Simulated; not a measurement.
Entries from a set of simulations; values are calculated unless marked as measured.

**Polarisability and absorbance of two-dimensional C**

The cell holds 2 atoms: 2 C. Its edges and angles: a = 2.467 Å, b = 2.467 Å, c = 15.000 Å, α = 90.0°, β = 90.0°, γ = 60.0°. It derives from C. One layer cut from layered C. Vacuum lies along c.

```xyz
2
Lattice="2.4666 0.0000 0.0000 1.2333 2.1362 0.0000 0.0000 0.0000 15.0000" Properties=species:S:1:pos:R:3
C     0.0000    0.0000    7.5000
C     2.4666    1.4241    7.5000
```

```
method                    : DFT, PBE, plane-wave PAW, default files, scalar-relativistic, independent-particle optical response without local fields (and 2 further levels or steps)
program                   : unnamed code
settings of one run       : response mesh 30×30×1, line width 0.05 eV, carrier damping 0.03 eV, cutoff 420 eV, Fermi-Dirac occupations, smearing width 0.1 eV, geometry relaxed
cost                      : 3 runs, 12 s in all on 4 threads of Arm Neoverse V1, shared host (the runs of this entry)
notes                     : Values taken over the cell’s volume include its vacuum. The program’s warnings: optics band completion, optics on partly filled bands and structure snapped to symmetry. The bands touch at points that the ground state’s mesh misses, so this is a semimetal, and its carriers come from the smearing. The Fermi-Dirac width of 0.1 eV acts as an electron temperature of 1200 K in the carriers’ term. The carriers’ damping of 0.03 eV is typed, not computed; it shapes the response at the lowest energies.
gap on the path           : 0 eV
strongest absorbance peak : 4.04 eV
peak absorbance           : 13.9 %
```

At this level (PBE, independent particles) the C sheet is metallic or nearly so and absorbs 3.1 % of green light at normal incidence. In the base run the highest peak of the absorbance, the carriers’ rise at the lowest energies apart, is 13.9 % of normally incident light, at 4.04 eV (E ∥ x, up to 10 eV).

[Logs are printed without paths, hosts, clocks, repeated set-up lines and the standing remarks that a program may print on its own settings, such as how far it seeks lower states.]

[Hosts, paths, dates, database ids (printed as entryN), source tags and the programs' standing remarks are cut or masked in the printed files.]
